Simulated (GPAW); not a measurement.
# Local fields in the dielectric function of LiF (Griceite)

What do local fields and a kernel do to the response of LiF (Griceite)?

Calculated with GPAW 26.7.0; PBE and many-body steps on it, plane waves.

Most raw output is cut from this account.

## (1) The starting structure

Symmetry: Fm-3m, No. 225, cubic system. The conventional cell has a = 4.028 Å, b = 4.028 Å, c = 4.028 Å, α = 90.00°, β = 90.00°, γ = 90.00°. Nearest to Li lie 6 F at 2.01 Å. F has 6 Li at 2.01 Å nearest. Farther neighbours and most contacts between anions are not listed.

Coordinates:

```xyz
2
Lattice="0.0000 2.0140 2.0140 2.0140 0.0000 2.0140 2.0140 2.0140 0.0000" Properties=species:S:1:pos:R:3 pbc="T T T"
Li    0.0000    0.0000    0.0000
F     2.0140    2.0140    2.0140
```

The cell and positions come from the Crystallography Open Database and are kept as given unless a step says otherwise.

## (2) Empty states on the mesh, 12×12×12 mesh, 21 bands

This step: GPAW 26.7.0; DFT, PBE, plane waves, PAW.

The sums over transitions need many empty states on a uniform mesh; this step solves for them.

Contents of run.py:

```python
import json
import numpy as np
from gpaw.mpi import world
from gpaw import GPAW

calc = GPAW('gs.gpw').fixed_density(kpts={'size': (12, 12, 12), 'gamma': True},
    nbands=27,
    convergence={'bands': 21},
    txt='nscf.txt')
calc.write('full.gpw', mode='all')
res = {}
kpts = calc.get_ibz_k_points()
res['kpts'] = kpts
res['eigenvalues'] = [calc.get_eigenvalues(kpt=k) for k in range(len(kpts))]
res['n_electrons'] = calc.get_number_of_electrons()

if world.rank == 0:
    with open('result.json', 'w') as f:
        json.dump(res, f, default=lambda x: x.tolist())
```

Run with:

```console
mpirun -n 4 gpaw python run.py
```

It took 7.1 s on 4 MPI ranks of Intel Xeon Platinum 8375C at 2.90GHz (Ice Lake), shared host; peak memory 0.64 GiB; 28 s of CPU time.

This step gave:

| Item | Value |
| --- | --- |
| gap | 9.068 eV |
| k of the valence top | 0.1667, 0.0833, 0.0833 |
| k of the conduction bottom | 0, 0, 0 |
| least direct gap | 9.070 eV |
| k points computed | 72 |
| lowest point of the top converged band, above the valence top | 53.8939 eV |

On this mesh the gap is 9.068 eV.

## (3) RPA response

The response function is computed on a frequency grid, with local fields up to the given cutoff.

This step: linear response, RPA, on PBE, plane waves, PAW.

Contents of run.py:

```python
import json
import numpy as np
from gpaw.mpi import world
from gpaw.response.df import DielectricFunction

df = DielectricFunction('full.gpw',
    ecut=50,
    nbands=21,
    eta=0.2,
    frequencies={'type': 'nonlinear', 'domega0': 0.05, 'omega2': 10.0},
    intraband=False,
    txt='df.txt')
res = {'optical': {}, 'eels': []}
for d in 'x':
    y0, y = df.get_dielectric_function(direction=d, xc='RPA', filename=None)
    res['optical'][d] = [y0.real, y0.imag, y.real, y.imag]
res['w'] = df.get_frequencies()
for q_c in [[0.0833333333, 0, 0], [0.25, 0, 0], [0.5, 0, 0], [0.75, 0, 0], [1.25, 0, 0]]:
    res['eels'].append(df.get_eels_spectrum(q_c=q_c, xc='RPA', filename=None))

if world.rank == 0:
    with open('result.json', 'w') as f:
        json.dump(res, f, default=lambda x: x.tolist())
```

Run with:

```console
mpirun -n 4 gpaw python run.py
```

Wall time 8.9 s (4 MPI ranks); peak memory 0.79 GiB.

This step gave:

```
ε at zero frequency           : 1.935
the same without local fields : 2.016
```

The static value is 1.93.

The ε₂ has structure finer than the step of the table below, so its rows give means over 1 eV, whole bins alone (the curve runs from 0 to 39.8 eV). Peaks (eV: height): xx, no local fields 11.4: 2.35, 17.2: 2.12, 19.6: 3.09; xx, local fields 11.4: 2.29, 17.2: 1.73, 21.8: 2.72.

RPA, broadening 0.2 eV. The ε₂ by photon energy; means over each step:

| photon energy (eV) | xx, no local fields | xx, local fields |
| --- | --- | --- |
| 1 | 0.00183 | 0.00171 |
| 2 | 0.00381 | 0.00355 |
| 3 | 0.00610 | 0.00571 |
| 4 | 0.00900 | 0.00844 |
| 5 | 0.0130 | 0.0122 |
| 6 | 0.0190 | 0.0180 |
| 7 | 0.0297 | 0.0284 |
| 8 | 0.0560 | 0.0543 |
| 9 | 0.250 | 0.250 |
| 10 | 0.856 | 0.859 |
| 11 | 1.89 | 1.86 |
| 12 | 1.95 | 1.89 |
| 13 | 1.43 | 1.35 |
| 14 | 1.03 | 0.943 |
| 15 | 0.670 | 0.577 |
| 16 | 0.860 | 0.658 |
| 17 | 1.73 | 1.35 |
| 18 | 1.24 | 1.04 |
| 19 | 1.96 | 1.20 |
| 20 | 2.82 | 1.93 |
| 21 | 2.40 | 2.03 |
| 22 | 1.07 | 2.03 |
| 23 | 0.399 | 0.549 |
| 24 | 0.341 | 0.351 |
| 25 | 0.334 | 0.318 |
| 26 | 0.343 | 0.320 |
| 27 | 0.310 | 0.287 |
| 28 | 0.336 | 0.306 |
| 29 | 0.290 | 0.263 |
| 30 | 0.315 | 0.284 |
| 31 | 0.289 | 0.262 |
| 32 | 0.289 | 0.258 |
| 33 | 0.271 | 0.247 |
| 34 | 0.241 | 0.211 |
| 35 | 0.257 | 0.224 |
| 36 | 0.295 | 0.214 |
| 37 | 0.414 | 0.253 |
| 38 | 0.484 | 0.344 |
| 39 | 0.473 | 0.369 |

The loss function, xx has structure finer than the step of the table below, so its rows give means over 2 eV, whole bins alone (the curve runs from 0 to 39.8 eV). Peaks (eV: height): 13.2: 0.467, 23.4: 2.51.

Optical limit, local fields. The loss function, xx by energy loss; means over each step:

| energy loss (eV) | loss function, xx |
| --- | --- |
| 2 | 9.4e-4 |
| 4 | 0.00210 |
| 6 | 0.00400 |
| 8 | 0.0102 |
| 10 | 0.0849 |
| 12 | 0.311 |
| 14 | 0.405 |
| 16 | 0.190 |
| 18 | 0.320 |
| 20 | 0.325 |
| 22 | 0.598 |
| 24 | 1.76 |
| 26 | 0.750 |
| 28 | 0.505 |
| 30 | 0.408 |
| 32 | 0.361 |
| 34 | 0.294 |
| 36 | 0.244 |
| 38 | 0.328 |

The -Im 1/eps(q) has structure finer than the step of the table below, so its rows give means over 2 eV, whole bins alone (the curve runs from 0 to 39.8 eV). Peaks (eV: height): q = 0.225 1/A 13.4: 0.481, 23.4: 2.46; q = 0.675 1/A 23.4: 2.28; q = 1.351 1/A 23.6: 1.55; q = 2.026 1/A 23.6: 0.753, 33.2: 0.305; q = 3.377 1/A 23.8: 0.111.

RPA, local fields; q along the first reciprocal vector. The -Im 1/eps(q) by energy loss; means over each step:

| energy loss (eV) | q = 0.225 1/A | q = 0.675 1/A | q = 1.351 1/A | q = 2.026 1/A | q = 3.377 1/A |
| --- | --- | --- | --- | --- | --- |
| 2 | 9.2e-4 | 7.7e-4 | 4.7e-4 | 2.6e-4 | 8.2e-5 |
| 4 | 0.00205 | 0.00170 | 0.00100 | 5.5e-4 | 1.8e-4 |
| 6 | 0.00387 | 0.00310 | 0.00173 | 9.3e-4 | 3.1e-4 |
| 8 | 0.00935 | 0.00621 | 0.00294 | 0.00156 | 5.5e-4 |
| 10 | 0.0786 | 0.0441 | 0.00654 | 0.00542 | 0.00251 |
| 12 | 0.294 | 0.208 | 0.0625 | 0.0234 | 0.0147 |
| 14 | 0.403 | 0.360 | 0.173 | 0.0573 | 0.0277 |
| 16 | 0.199 | 0.239 | 0.217 | 0.0895 | 0.0230 |
| 18 | 0.308 | 0.280 | 0.235 | 0.159 | 0.0291 |
| 20 | 0.307 | 0.285 | 0.238 | 0.143 | 0.0443 |
| 22 | 0.552 | 0.565 | 0.452 | 0.256 | 0.0599 |
| 24 | 1.78 | 1.52 | 0.972 | 0.533 | 0.0874 |
| 26 | 0.767 | 0.565 | 0.313 | 0.169 | 0.0379 |
| 28 | 0.516 | 0.435 | 0.245 | 0.119 | 0.0321 |
| 30 | 0.427 | 0.397 | 0.276 | 0.158 | 0.0457 |
| 32 | 0.384 | 0.416 | 0.384 | 0.262 | 0.0800 |
| 34 | 0.305 | 0.320 | 0.326 | 0.236 | 0.0844 |
| 36 | 0.251 | 0.266 | 0.268 | 0.226 | 0.0868 |
| 38 | 0.330 | 0.320 | 0.347 | 0.294 | 0.113 |

## (4) ALDA response

This step: linear response, ALDA, on PBE, plane waves, PAW.

Changes to run.py since step 3:

```diff
@@ -14,7 +14,7 @@
 for d in 'x':
-    y0, y = df.get_dielectric_function(direction=d, xc='RPA', filename=None)
+    y0, y = df.get_dielectric_function(direction=d, xc='ALDA', filename=None)
     res['optical'][d] = [y0.real, y0.imag, y.real, y.imag]
 res['w'] = df.get_frequencies()
-for q_c in [[0.0833333333, 0, 0], [0.25, 0, 0], [0.5, 0, 0], [0.75, 0, 0], [1.25, 0, 0]]:
-    res['eels'].append(df.get_eels_spectrum(q_c=q_c, xc='RPA', filename=None))
+for q_c in [[0.5, 0, 0]]:
+    res['eels'].append(df.get_eels_spectrum(q_c=q_c, xc='ALDA', filename=None))
```

Run with:

```console
mpirun -n 4 gpaw python run.py
```

Elapsed: 4.8 s, on 4 MPI ranks; peak memory 0.82 GiB.

This step gave:

```
ε at zero frequency           : 1.973
the same without local fields : 2.016
```

The static value is 1.97.

## (5) RPA response, local-field cutoff (12×12×12 mesh, 21 bands, screening to 100 eV, broadening 0.2 eV)

This step: linear response, RPA, on PBE, plane waves, PAW.

Changes to run.py since step 4:

```diff
@@ -6,3 +6,3 @@
 df = DielectricFunction('full.gpw',
-    ecut=50,
+    ecut=100,
     nbands=21,
@@ -14,3 +14,3 @@
 for d in 'x':
-    y0, y = df.get_dielectric_function(direction=d, xc='ALDA', filename=None)
+    y0, y = df.get_dielectric_function(direction=d, xc='RPA', filename=None)
     res['optical'][d] = [y0.real, y0.imag, y.real, y.imag]
@@ -18,3 +18,3 @@
 for q_c in [[0.5, 0, 0]]:
-    res['eels'].append(df.get_eels_spectrum(q_c=q_c, xc='ALDA', filename=None))
+    res['eels'].append(df.get_eels_spectrum(q_c=q_c, xc='RPA', filename=None))
```

Run with:

```console
mpirun -n 4 gpaw python run.py
```

Wall time 4.7 s (4 MPI ranks); peak memory 0.85 GiB; 18 s of CPU time.

This step gave:

```
ε at zero frequency           : 1.933
the same without local fields : 2.016
```

The static value is 1.93.

The ε₂ has structure finer than the step of the table below, so its rows give means over 1 eV, whole bins alone (the curve runs from 0 to 39.8 eV). Peaks (eV: height): xx, no local fields 11.4: 2.35, 17.2: 2.12, 19.6: 3.09; xx, local fields 11.4: 2.27, 17.2: 1.73, 21.8: 2.72.

RPA, broadening 0.2 eV. The ε₂ by photon energy; means over each step:

| photon energy (eV) | xx, no local fields | xx, local fields |
| --- | --- | --- |
| 1 | 0.00183 | 0.00169 |
| 2 | 0.00381 | 0.00352 |
| 3 | 0.00610 | 0.00565 |
| 4 | 0.00900 | 0.00834 |
| 5 | 0.0130 | 0.0120 |
| 6 | 0.0190 | 0.0177 |
| 7 | 0.0297 | 0.0278 |
| 8 | 0.0560 | 0.0526 |
| 9 | 0.250 | 0.236 |
| 10 | 0.856 | 0.806 |
| 11 | 1.89 | 1.79 |
| 12 | 1.95 | 1.92 |
| 13 | 1.43 | 1.42 |
| 14 | 1.03 | 0.993 |
| 15 | 0.670 | 0.601 |
| 16 | 0.860 | 0.667 |
| 17 | 1.73 | 1.36 |
| 18 | 1.24 | 1.04 |
| 19 | 1.96 | 1.21 |
| 20 | 2.82 | 1.90 |
| 21 | 2.40 | 1.98 |
| 22 | 1.07 | 2.04 |
| 23 | 0.399 | 0.556 |
| 24 | 0.341 | 0.351 |
| 25 | 0.334 | 0.318 |
| 26 | 0.343 | 0.320 |
| 27 | 0.310 | 0.287 |
| 28 | 0.336 | 0.306 |
| 29 | 0.290 | 0.263 |
| 30 | 0.315 | 0.284 |
| 31 | 0.289 | 0.262 |
| 32 | 0.289 | 0.258 |
| 33 | 0.271 | 0.247 |
| 34 | 0.241 | 0.212 |
| 35 | 0.257 | 0.226 |
| 36 | 0.295 | 0.218 |
| 37 | 0.414 | 0.254 |
| 38 | 0.484 | 0.345 |
| 39 | 0.473 | 0.373 |

## (6) RPA response, fewer bands (12×12×12 mesh, 9 bands, screening to 50 eV, broadening 0.2 eV)

Changes to run.py since step 5:

```diff
@@ -6,4 +6,4 @@
 df = DielectricFunction('full.gpw',
-    ecut=100,
-    nbands=21,
+    ecut=50,
+    nbands=9,
     eta=0.2,
@@ -17,3 +17,3 @@
 res['w'] = df.get_frequencies()
-for q_c in [[0.5, 0, 0]]:
+for q_c in []:
     res['eels'].append(df.get_eels_spectrum(q_c=q_c, xc='RPA', filename=None))
```

Run with:

```console
mpirun -n 4 gpaw python run.py
```

Run time: 3.6 s. Hardware: 4 MPI ranks; peak memory 0.52 GiB.

This step gave:

```
ε at zero frequency           : 1.870
the same without local fields : 1.905
```

## (7) RPA response, scissors (12×12×12 mesh, 21 bands, screening to 50 eV, broadening 0.2 eV)

Changes to run.py since step 6:

```diff
@@ -7,3 +7,3 @@
     ecut=50,
-    nbands=9,
+    nbands=21,
     eta=0.2,
@@ -11,2 +11,3 @@
     intraband=False,
+    eshift=0.5,
     txt='df.txt')
```

Run with:

```console
mpirun -n 4 gpaw python run.py
```

Elapsed: 4 s, on 4 MPI ranks; peak memory 0.52 GiB; 15 s of CPU time.

This step gave:

* ε at zero frequency: 1.907
* the same without local fields: 1.985

The static value is 1.91.

The ε₂ has structure finer than the step of the table below, so its rows give means over 1 eV, whole bins alone (the curve runs from 0 to 39.8 eV). Peaks (eV: height): xx, no local fields 11.8: 2.37, 17.6: 2.13, 20.2: 3.12; xx, local fields 11.8: 2.32, 17.8: 1.67, 22.2: 2.62.

RPA, broadening 0.2 eV. The ε₂ by photon energy; means over each step:

| photon energy (eV) | xx, no local fields | xx, local fields |
| --- | --- | --- |
| 1 | 0.00163 | 0.00152 |
| 2 | 0.00338 | 0.00315 |
| 3 | 0.00539 | 0.00504 |
| 4 | 0.00787 | 0.00736 |
| 5 | 0.0111 | 0.0105 |
| 6 | 0.0159 | 0.0150 |
| 7 | 0.0237 | 0.0226 |
| 8 | 0.0395 | 0.0380 |
| 9 | 0.0998 | 0.0983 |
| 10 | 0.528 | 0.531 |
| 11 | 1.29 | 1.28 |
| 12 | 2.14 | 2.08 |
| 13 | 1.70 | 1.63 |
| 14 | 1.20 | 1.11 |
| 15 | 0.838 | 0.748 |
| 16 | 0.672 | 0.547 |
| 17 | 1.28 | 0.953 |
| 18 | 1.62 | 1.36 |
| 19 | 1.33 | 0.956 |
| 20 | 2.72 | 1.67 |
| 21 | 2.59 | 1.91 |
| 22 | 1.85 | 2.33 |
| 23 | 0.586 | 1.12 |
| 24 | 0.357 | 0.400 |
| 25 | 0.314 | 0.308 |
| 26 | 0.350 | 0.330 |
| 27 | 0.332 | 0.310 |
| 28 | 0.320 | 0.290 |
| 29 | 0.313 | 0.289 |
| 30 | 0.301 | 0.270 |
| 31 | 0.303 | 0.276 |
| 32 | 0.286 | 0.258 |
| 33 | 0.291 | 0.261 |
| 34 | 0.238 | 0.217 |
| 35 | 0.267 | 0.233 |
| 36 | 0.253 | 0.208 |
| 37 | 0.353 | 0.228 |
| 38 | 0.472 | 0.302 |
| 39 | 0.472 | 0.365 |

## (8) RPA response, unknown integration mode (12×12×12 mesh, 21 bands, screening to 30 eV, broadening 0.2 eV)

Changes to run.py since step 7:

```diff
@@ -6,3 +6,3 @@
 df = DielectricFunction('full.gpw',
-    ecut=50,
+    ecut=30,
     nbands=21,
@@ -11,3 +11,3 @@
     intraband=False,
-    eshift=0.5,
+    integrationmode='gaussian',
     txt='df.txt')
```

Run with:

```console
mpirun -n 4 gpaw python run.py
```

Run time: 13 s. Hardware: 4 MPI ranks; peak memory 0.56 GiB.

The run stopped with an error after 13 s.

The program's words: ValueError: Integration mode "gaussian" not implemented.

The fault put into this input: unknown integration mode.

## (9) The runs together

Times are wall times on 4 MPI ranks of Intel Xeon Platinum 8375C at 2.90GHz (Ice Lake), shared host, good to a factor of about two.

| run | ε(0) | without local fields | time |
| --- | --- | --- | --- |
| RPA response | 1.93 | 2.02 | 8.9 s |
| ALDA response | 1.97 | 2.02 | 4.8 s |
| RPA response, local-field cutoff (12×12×12 mesh, 21 bands, screening to 100 eV, broadening 0.2 eV) | 1.93 | 2.02 | 4.7 s |
| RPA response, fewer bands (12×12×12 mesh, 9 bands, screening to 50 eV, broadening 0.2 eV) | 1.87 | 1.90 | 3.6 s |
| RPA response, scissors (12×12×12 mesh, 21 bands, screening to 50 eV, broadening 0.2 eV) | 1.91 | 1.99 | 4 s |

## (10) What came out

| Quantity | Value |
| --- | --- |
| RPA response | ε(0) 1.93 |
| ALDA response | ε(0) 1.97 |
| RPA response, local-field cutoff (12×12×12 mesh, 21 bands, screening to 100 eV, broadening 0.2 eV) | ε(0) 1.93 |
| RPA response, fewer bands (12×12×12 mesh, 9 bands, screening to 50 eV, broadening 0.2 eV) | ε(0) 1.87 |
| RPA response, scissors (12×12×12 mesh, 21 bands, screening to 50 eV, broadening 0.2 eV) | ε(0) 1.91 |

**Reading.** In the optical limit the electronic ε(0) is 1.93, against 2.02 without local fields. ALDA response: ε(0) = 1.97. RPA response, local-field cutoff (12×12×12 mesh, 21 bands, screening to 100 eV, broadening 0.2 eV): ε(0) = 1.93. RPA response, fewer bands (12×12×12 mesh, 9 bands, screening to 50 eV, broadening 0.2 eV): ε(0) = 1.87. RPA response, scissors (12×12×12 mesh, 21 bands, screening to 50 eV, broadening 0.2 eV): ε(0) = 1.91. ε(0) converges slowly with a Γ-centred mesh, and this one is not shown settled. Unless a shift is named, the levels are those of the density functional, and only a kernel with a long-range part can bind an exciton.

[Paths, hosts, dates, memory and timing lines, banners, echoed tables and standing remarks are left out of the program output.]

[Logs are printed without paths, hosts, clocks, repeated set-up lines and the standing remarks that a program may print on its own settings, such as how far it seeks lower states.]

[Runs of the session that timed out or met a known fault of the program may be left out.]

[Hosts, paths, dates, database ids (printed as entryN), source tags and the programs' standing remarks are cut or masked in the printed files.]
